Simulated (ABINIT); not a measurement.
# CdF2 (Fm-3m): G0W0 with and without spin-orbit coupling

Wanted: the effect of spin-orbit coupling on the quasiparticle gap of CdF2 (Fm-3m).

Calculated with ABINIT 10.8.3; PBE and many-body steps on it, plane waves.

## (1) The structure

It takes space group Fm-3m (No. 225, cubic). The conventional cell has a = 5.388 Å, b = 5.388 Å, c = 5.388 Å, α = 90.00°, β = 90.00°, γ = 90.00°. Nearest to Cd lie 8 F at 2.33 Å. Nearest to F lie 4 Cd at 2.33 Å. Farther neighbours and most contacts between anions are not listed.

The cell and positions come from the Crystallography Open Database and are kept as given unless a step says otherwise.

## (2) Empty states on the mesh, 4×4×4 mesh, 100 bands

This step: ABINIT 10.8.3; DFT, PBE, plane waves, norm-conserving pseudopotentials.

The sums over transitions need many empty states on a uniform mesh; this step solves for them.

The input, run.abi:

```
acell 3*1.0 Angstrom
rprim 
  0.000000000000 2.694000000000 2.694000000000
  2.694000000000 -0.000000000000 2.694000000000
  2.694000000000 2.694000000000 -0.000000000000
ntypat 2
znucl 48 9
natom 3
typat 1 2 2
xred 
  0.000000000000 0.000000000000 0.000000000000
  0.250000000000 0.250000000000 0.250000000000
  0.750000000000 0.750000000000 0.750000000000
pp_dirpath "pseudos"
pseudos "Cd.upf, F.upf"
ecut 47
ngkpt 4 4 4
nshiftk 1
shiftk 0 0 0
kptopt 1
chksymbreak 0
iscf -2
irdden 1
istwfk *1
nband 100
nbdbuf 8
tolwfr 1e-09
nstep 60
prtvol 0
indata_prefix "in"
outdata_prefix "out"
tmpdata_prefix "tmp"
```

Run with:

```console
OMP_NUM_THREADS=1 mpirun -n 4 abinit run.abi > log
```

Numbers of over 12 decimals in the logs are rounded to 6 here.

The program printed:

```text
.Version 10.8.3 of ABINIT. v10.8.2 released Aug 2026.

 Symmetries : space group Fm -3 m (#225); Bravais cF (face-center cubic)
[... echo of the input left out ...]
== DATASET  1 ==================================================================
-   mpi_nproc: 4, omp_nthreads: 1 (-1 if OMP is not activated)

--- !DatasetInfo
iteration_state: {dtset: 1, }
dimensions: {natom: 3, nkpt: 8, mband: 100, nsppol: 1, nspinor: 1, nspden: 1, mpw: 4092, }
cutoff_energies: {ecut:  47.0, pawecutdg:  -1.0, }
[...]
2.89129    2.89129    2.92253    3.00871    3.33867    3.33867    3.33867    3.43665
   3.43665    3.43756    3.44171    3.44171    3.45881    3.45881    3.45881    3.46323
   3.46323    3.46323    3.50697    3.50697
 prteigrs : prtvol=0 or 1, do not print more k-points.

== END DATASET(S) ==============================================================
================================================================================

 -outvars: echo values of variables after computation  --------
            nband         100
             nkpt           8
          spgroup         225
 [... the other variables as echoed above ...]

 Calculation completed.
```

Elapsed: 31 s, on 4 MPI ranks of Arm Neoverse V1, shared host; peak memory 0.33 GiB.

This step gave:

```
gap                                                           : 3.124 eV
k of the valence top                                          : -0.25, 0.5, 0.25
k of the conduction bottom                                    : 0, 0, 0
least direct gap                                              : 3.620 eV
k points computed                                             : 8
lowest point of the top converged band, above the valence top : 85.2242 eV
```

On this mesh the gap is 3.124 eV.

The density comes from a self-consistent run that is not shown.

## (3) Screening, 4×4×4 mesh, 92 bands, screening to 149.7 eV

The RPA dielectric matrix is built and inverted for each q.

This step: RPA screening on PBE, plane waves, norm-conserving pseudopotentials.

Edit run.abi of step 2 so:

```diff
@@ -21,10 +21,11 @@
 chksymbreak 0
-iscf -2
-irdden 1
 istwfk *1
-nband 100
-nbdbuf 8
-tolwfr 1e-09
-nstep 60
-prtvol 0
+occopt 1
+irdwfk 1
+optdriver 3
+nband 92
+ecuteps 5.5
+inclvkb 0
+awtr 1
+symchi 1
 indata_prefix "in"
```

The program printed:

```text
.Version 10.8.3 of ABINIT. v10.8.2 released Aug 2026.

 Symmetries : space group Fm -3 m (#225); Bravais cF (face-center cubic)
[... echo of the input left out ...]
== DATASET  1 ==================================================================
-   mpi_nproc: 4, omp_nthreads: 1 (-1 if OMP is not activated)

--- !DatasetInfo
iteration_state: {dtset: 1, }
dimensions: {natom: 3, nkpt: 8, mband: 92, nsppol: 1, nspinor: 1, nspden: 1, mpw: 4092, }
cutoff_energies: {ecut:  47.0, pawecutdg:  -1.0, }
electrons: {nelect:   3.40000000E+01, charge:   0.00000000E+00, occopt:   1.00000000E+00, tsmear:   1.00000000E-02, }

 SCREENING: Calculation of the susceptibility and dielectric matrices

 Based on a program developped by R.W. Godby, V. Olevano, G. Onida, and L. Reining.
 Incorporated in ABINIT by V. Olevano, G.-M. Rignanese, and M. Torrent.
.Using double precision arithmetic ; gwpc =  8

[... cell and pseudopotentials left out ...]
--------------------------------------------------------------------------------

 ==== K-mesh for the wavefunctions ====
 Number of points in the irreducible wedge :     8
[... list of points left out ...]
 Together with 48 symmetry operations and time-reversal symmetry
 yields    64 points in the full Brillouin Zone.

 ==== Q-mesh for the screening function ====
 Number of points in the irreducible wedge :     8
[... list of points left out ...]
 Together with 48 symmetry operations and time-reversal symmetry
 yields    64 points in the full Brillouin Zone.

 setmesh: FFT mesh size selected  =    30x   30x   30
          total number of points  =        27000

 vcoul_init : cutoff-mode = AUXILIARY_FUNCTION
 q-points for optical limit:   1
     1)      0.000010    0.000020    0.000030

- screening: taking advantage of time-reversal symmetry
- Maximum band index for partially occupied states nbvw = 17
- Remaining bands to be divided among processors   nbcw = 75
- Number of bands treated by each node ~18

 Number of electrons calculated from density =   34.0000; Expected =   34.0000
 average of density, n =  0.128843
 r_s =    1.2282
 omega_plasma =   34.6246 [eV]

 calculating chi0 at frequencies [eV] :
  1    0.000000E+00    0.000000E+00
  2    0.000000E+00    3.462465E+01

--------------------------------------------------------------------------------
  q-point number  1        q = ( 0.000000, 0.000000, 0.000000) [r.l.u.]
--------------------------------------------------------------------------------
[... chi0 elements left out ...]
 For q-point:  0.000010 0.000020 0.000030
  dielectric constant =   3.5952
  dielectric constant without local fields =   3.7786

  Average fulfillment of the sum rule on Im[epsilon] for q-point    1 :     55.37  [%]
[... wings left out ...]
  q-point number  2        q = ( 0.250000, 0.000000, 0.000000) [r.l.u.]
--------------------------------------------------------------------------------
[... chi0 elements left out ...]
  Average fulfillment of the sum rule on Im[epsilon] for q-point    2 :     70.20  [%]

 [... 6 further q-points ...]
```

It took 28 s on 4 MPI ranks; peak memory 0.87 GiB.

This step gave:

| Item | Value |
| --- | --- |
| ε∞ with local fields, on this mesh, along the program's q direction | 3.595 |
| the same without local fields | 3.779 |
| plasma frequency | 34.62 eV |
| plane waves in the screening matrix | 169 |

Local fields lower ε∞ by 5 %. On a Γ-centred mesh this coarse the value itself is usually too large, while a short band sum pulls it down.

## (4) Scalar-relativistic

The self-energy is evaluated for the states that the input lists, and the levels follow from it, in one-shot runs by the linearised quasiparticle equation.

This step: G0W0 on PBE, plane waves, norm-conserving pseudopotentials.

Edit run.abi of step 3 so:

```diff
@@ -24,8 +24,17 @@
 irdwfk 1
-optdriver 3
+optdriver 4
 nband 92
+gwcalctyp 0
+ecutsigx 47
+symsigma 1
+nkptgw 2
+kptgw 
+  -0.2500000000 0.5000000000 0.2500000000
+  0.0000000000 0.0000000000 0.0000000000
+bdgw 
+  16 19
+  15 21
 ecuteps 5.5
-inclvkb 0
-awtr 1
-symchi 1
+irdscr 1
+ppmodel 1
 indata_prefix "in"
```

The program printed:

```text
.Version 10.8.3 of ABINIT. v10.8.2 released Aug 2026.

 Symmetries : space group Fm -3 m (#225); Bravais cF (face-center cubic)
[... echo of the input left out ...]
== DATASET  1 ==================================================================
-   mpi_nproc: 4, omp_nthreads: 1 (-1 if OMP is not activated)

--- !DatasetInfo
iteration_state: {dtset: 1, }
dimensions: {natom: 3, nkpt: 8, mband: 92, nsppol: 1, nspinor: 1, nspden: 1, mpw: 4092, }
cutoff_energies: {ecut:  47.0, pawecutdg:  -1.0, }
electrons: {nelect:   3.40000000E+01, charge:   0.00000000E+00, occopt:   1.00000000E+00, tsmear:   1.00000000E-02, }

 SIGMA: Calculation of the GW corrections

 Based on a program developped by R.W. Godby, V. Olevano, G. Onida, and L. Reining.
 Incorporated in ABINIT by V. Olevano, G.-M. Rignanese, and M. Torrent.
.Using double precision arithmetic ; gwpc =  8

[... cell and pseudopotentials left out ...]
--------------------------------------------------------------------------------

 ==== K-mesh for the wavefunctions ====
 Number of points in the irreducible wedge :     8
[... list of points left out ...]
 Together with 48 symmetry operations and time-reversal symmetry
 yields    64 points in the full Brillouin Zone.

 ==== Q-mesh for screening function ====
 Number of points in the irreducible wedge :     8
[... list of points left out ...]
 Together with 48 symmetry operations and time-reversal symmetry
 yields    64 points in the full Brillouin Zone.

 vcoul_init : cutoff-mode = AUXILIARY_FUNCTION
 q-points for optical limit:   1
     1)      0.000010    0.000020    0.000030
 setmesh: FFT mesh size selected  =    45x   45x   45
          total number of points  =        91125

 Number of electrons calculated from density =   34.0000; Expected =   34.0000
 average of density, n =  0.128843
 r_s =    1.2282
 omega_plasma =   34.6246 [eV]

 === KS Band Gaps ===
  >>>> For spin  1
   Minimum direct gap =   3.6194 [eV], located at k-point      :   0.0000  0.0000  0.0000
   Fundamental gap    =   3.1240 [eV], Top of valence bands at :  -0.2500  0.5000  0.2500
                                       Bottom of conduction at :   0.0000  0.0000  0.0000
 SIGMA fundamental parameters:
 PLASMON POLE MODEL  1
 number of plane-waves for SigmaX                 4015
 number of plane-waves for SigmaC and W            169
 number of plane-waves for wavefunctions          4015
 number of bands                                    92
 number of independent spin polarizations            1
 number of spinorial components                      1
 number of k-points in IBZ                           8
 number of q-points in IBZ                           8
 number of symmetry operations                      48
 number of k-points in BZ                           64
 number of q-points in BZ                           64
 number of frequencies for dSigma/dE                 9
 frequency step for dSigma/dE [eV]                0.25
 number of omega for Sigma on real axis              0
 max omega for Sigma on real axis  [eV]           0.00
 zcut for avoiding poles [eV]                     0.10

 EPSILON^-1 parameters (SCR file):
 dimension of the eps^-1 matrix on file            169
 dimension of the eps^-1 matrix used               169
 number of plane-waves for wavefunctions          4015
 number of bands                                    92
 number of q-points in IBZ                           8
 number of frequencies                               2
 number of real frequencies                          1
 number of imag frequencies                          1

 matrix elements of self-energy operator (all in [eV])

 Perturbative Calculation

--- !SelfEnergy_ee
iteration_state: {dtset: 1, }
kpoint     : [  -0.250,    0.500,    0.250, ]
spin       : 1
KS_gap     :    8.101
QP_gap     :   11.159
Delta_QP_KS:    3.058
data: !SigmaeeData |
     Band     E0 <VxcDFT>   SigX SigC(E0)      Z dSigC/dE  Sig(E)    E-E0       E
       16   2.536 -23.138 -30.563   5.927   0.790  -0.266 -24.321  -1.183   1.353
       17   3.135 -24.392 -31.575   5.752   0.800  -0.250 -25.537  -1.144   1.991
       18  11.236 -16.752 -10.745  -3.761   0.852  -0.174 -14.838   1.914  13.150
       19  14.664 -10.958  -6.360  -3.563   0.866  -0.154 -10.061   0.897  15.561

--- !SelfEnergy_ee
iteration_state: {dtset: 1, }
kpoint     : [   0.000,    0.000,    0.000, ]
spin       : 1
KS_gap     :    3.619
QP_gap     :    5.841
Delta_QP_KS:    2.221
data: !SigmaeeData |
     Band     E0 <VxcDFT>   SigX SigC(E0)      Z dSigC/dE  Sig(E)    E-E0       E
       15   2.640 -24.993 -32.322   5.601   0.812  -0.232 -26.396  -1.403   1.237
       16   2.640 -24.993 -32.322   5.601   0.812  -0.232 -26.396  -1.403   1.237
       17   2.640 -24.993 -32.322   5.601   0.812  -0.232 -26.396  -1.403   1.237
       18   6.259 -12.403  -7.938  -3.526   0.871  -0.147 -11.584   0.818   7.077
       19  15.876 -10.202  -4.669  -4.294   0.875  -0.143  -9.118   1.084  16.960
       20  15.876 -10.202  -4.669  -4.294   0.875  -0.143  -9.118   1.084  16.960
       21  15.876 -10.202  -4.669  -4.294   0.875  -0.143  -9.118   1.084  16.960

== END DATASET(S) ==============================================================
================================================================================

 -outvars: echo values of variables after computation  --------
           etotal      0.0000000000E+00
            nband          92
             nkpt           8
          spgroup         225
 [... the other variables as echoed above ...]

 Calculation completed.
```

Elapsed: 8 s, on 4 MPI ranks; peak memory 0.92 GiB.

This step gave:

- G0W0 gap on the points computed: 5.086 eV
- starting gap on the mesh: 3.124 eV
- k of the valence top: -0.25, 0.5, 0.25
- k of the conduction bottom: 0, 0, 0
- Z at the valence top: 0.8
- Z at the conduction bottom: 0.871
- least direct G0W0 gap on the computed points: 5.84 eV

The gap on the mesh goes from 3.12 eV to 5.09 eV, a correction of +1.96 eV.

## (5) Empty states on the mesh, 4×4×4 mesh, 202 bands

This step: DFT, PBE with spin-orbit coupling, plane waves, norm-conserving pseudopotentials.

Edit run.abi of step 4 so:

```diff
@@ -16,2 +16,3 @@
 ecut 47
+nspinor 2
 ngkpt 4 4 4
@@ -21,20 +22,10 @@
 chksymbreak 0
+iscf -2
+irdden 1
 istwfk *1
-occopt 1
-irdwfk 1
-optdriver 4
-nband 92
-gwcalctyp 0
-ecutsigx 47
-symsigma 1
-nkptgw 2
-kptgw 
-  -0.2500000000 0.5000000000 0.2500000000
-  0.0000000000 0.0000000000 0.0000000000
-bdgw 
-  16 19
-  15 21
-ecuteps 5.5
-irdscr 1
-ppmodel 1
+nband 202
+nbdbuf 18
+tolwfr 1e-09
+nstep 60
+prtvol 0
 indata_prefix "in"
```

The program printed:

```text
.Version 10.8.3 of ABINIT. v10.8.2 released Aug 2026.

 Symmetries : space group Fm -3 m (#225); Bravais cF (face-center cubic)
[... echo of the input left out ...]
== DATASET  1 ==================================================================
-   mpi_nproc: 4, omp_nthreads: 1 (-1 if OMP is not activated)

--- !DatasetInfo
iteration_state: {dtset: 1, }
dimensions: {natom: 3, nkpt: 8, mband: 202, nsppol: 1, nspinor: 2, nspden: 1, mpw: 4092, }
cutoff_energies: {ecut:  47.0, pawecutdg:  -1.0, }
[...]
3.45878    3.45878    3.45878    3.45878    3.45878    3.45878    3.46285    3.46285
   3.46285    3.46285    3.46399    3.46399    3.50653    3.50653    3.50703    3.50703
   3.50703    3.50703
 prteigrs : prtvol=0 or 1, do not print more k-points.

== END DATASET(S) ==============================================================
================================================================================

 -outvars: echo values of variables after computation  --------
            nband         202
             nkpt           8
          spgroup         225
 [... the other variables as echoed above ...]

 Calculation completed.
```

Wall time 3.3 min (4 MPI ranks); peak memory 0.56 GiB.

Numbers from this step:

```yaml
gap: 3.120 eV
k_of_the_valence_top: -0.25, 0.5, 0.25
k_of_the_conduction_bottom: 0, 0, 0
least_direct_gap: 3.534 eV
k_points_computed: 8
lowest_point_of_the_top_converged_band_above_the_valence_top: 85.2138 eV
```

On this mesh the gap is 3.120 eV.

The density comes from a self-consistent run that is not shown, made with spin-orbit coupling and fully relativistic files.

## (6) Screening, 4×4×4 mesh, 184 bands, screening to 149.7 eV

This step: RPA screening on PBE with spin-orbit coupling, plane waves, norm-conserving pseudopotentials.

Edit run.abi of step 5 so:

```diff
@@ -22,10 +22,11 @@
 chksymbreak 0
-iscf -2
-irdden 1
 istwfk *1
-nband 202
-nbdbuf 18
-tolwfr 1e-09
-nstep 60
-prtvol 0
+occopt 1
+irdwfk 1
+optdriver 3
+nband 184
+ecuteps 5.5
+inclvkb 0
+awtr 1
+symchi 1
 indata_prefix "in"
```

The program printed:

```text
.Version 10.8.3 of ABINIT. v10.8.2 released Aug 2026.

 Symmetries : space group Fm -3 m (#225); Bravais cF (face-center cubic)
[... echo of the input left out ...]
== DATASET  1 ==================================================================
-   mpi_nproc: 4, omp_nthreads: 1 (-1 if OMP is not activated)

--- !DatasetInfo
iteration_state: {dtset: 1, }
dimensions: {natom: 3, nkpt: 8, mband: 184, nsppol: 1, nspinor: 2, nspden: 1, mpw: 4092, }
cutoff_energies: {ecut:  47.0, pawecutdg:  -1.0, }
electrons: {nelect:   3.40000000E+01, charge:   0.00000000E+00, occopt:   1.00000000E+00, tsmear:   1.00000000E-02, }

 SCREENING: Calculation of the susceptibility and dielectric matrices

 Based on a program developped by R.W. Godby, V. Olevano, G. Onida, and L. Reining.
 Incorporated in ABINIT by V. Olevano, G.-M. Rignanese, and M. Torrent.
.Using double precision arithmetic ; gwpc =  8

[... cell and pseudopotentials left out ...]
--------------------------------------------------------------------------------

 ==== K-mesh for the wavefunctions ====
 Number of points in the irreducible wedge :     8
[... list of points left out ...]
 Together with 48 symmetry operations and time-reversal symmetry
 yields    64 points in the full Brillouin Zone.

 ==== Q-mesh for the screening function ====
 Number of points in the irreducible wedge :     8
[... list of points left out ...]
 Together with 48 symmetry operations and time-reversal symmetry
 yields    64 points in the full Brillouin Zone.

 setmesh: FFT mesh size selected  =    30x   30x   30
          total number of points  =        27000

 vcoul_init : cutoff-mode = AUXILIARY_FUNCTION
 q-points for optical limit:   1
     1)      0.000010    0.000020    0.000030

- screening: taking advantage of time-reversal symmetry
- Maximum band index for partially occupied states nbvw = 34
- Remaining bands to be divided among processors   nbcw = 150
- Number of bands treated by each node ~37

 Number of electrons calculated from density =   34.0000; Expected =   34.0000
 average of density, n =  0.128843
 r_s =    1.2282
 omega_plasma =   34.6246 [eV]

 calculating chi0 at frequencies [eV] :
  1    0.000000E+00    0.000000E+00
  2    0.000000E+00    3.462465E+01

--------------------------------------------------------------------------------
  q-point number  1        q = ( 0.000000, 0.000000, 0.000000) [r.l.u.]
--------------------------------------------------------------------------------
[... chi0 elements left out ...]
 For q-point:  0.000010 0.000020 0.000030
  dielectric constant =   3.5975
  dielectric constant without local fields =   3.7812

  Average fulfillment of the sum rule on Im[epsilon] for q-point    1 :     55.39  [%]
[... wings left out ...]
  q-point number  2        q = ( 0.250000, 0.000000, 0.000000) [r.l.u.]
--------------------------------------------------------------------------------
[... chi0 elements left out ...]
  Average fulfillment of the sum rule on Im[epsilon] for q-point    2 :     70.40  [%]

 [... 6 further q-points ...]
```

Elapsed: 4.4 min, on 4 MPI ranks; peak memory 2.5 GiB; 18 min of CPU time.

Numbers from this step:

* ε∞ with local fields, on this mesh, along the program's q direction: 3.598
* the same without local fields: 3.781
* plasma frequency: 34.62 eV
* plane waves in the screening matrix: 169

(Continued in part 2 of 2.)

[Paths, hosts, dates, memory and timing lines, banners, echoed tables and standing remarks are left out of the program output.]

[Logs are printed without paths, hosts, clocks, repeated set-up lines and the standing remarks that a program may print on its own settings, such as how far it seeks lower states.]

[Runs of the session that timed out or met a known fault of the program may be left out.]

[Hosts, paths, dates, database ids (printed as entryN), source tags and the programs' standing remarks are cut or masked in the printed files.]

[G0W0 gaps are taken among the corrected bands and points alone; a level outside them can change the order at an edge.]

[Where the unnamed code stands beside ABINIT at settings called matched, ABINIT's density can come from a denser mesh and the files from another edition; pairs whose starting gaps differed by over 0.03 eV were left out, so agreement reads better than it is.]
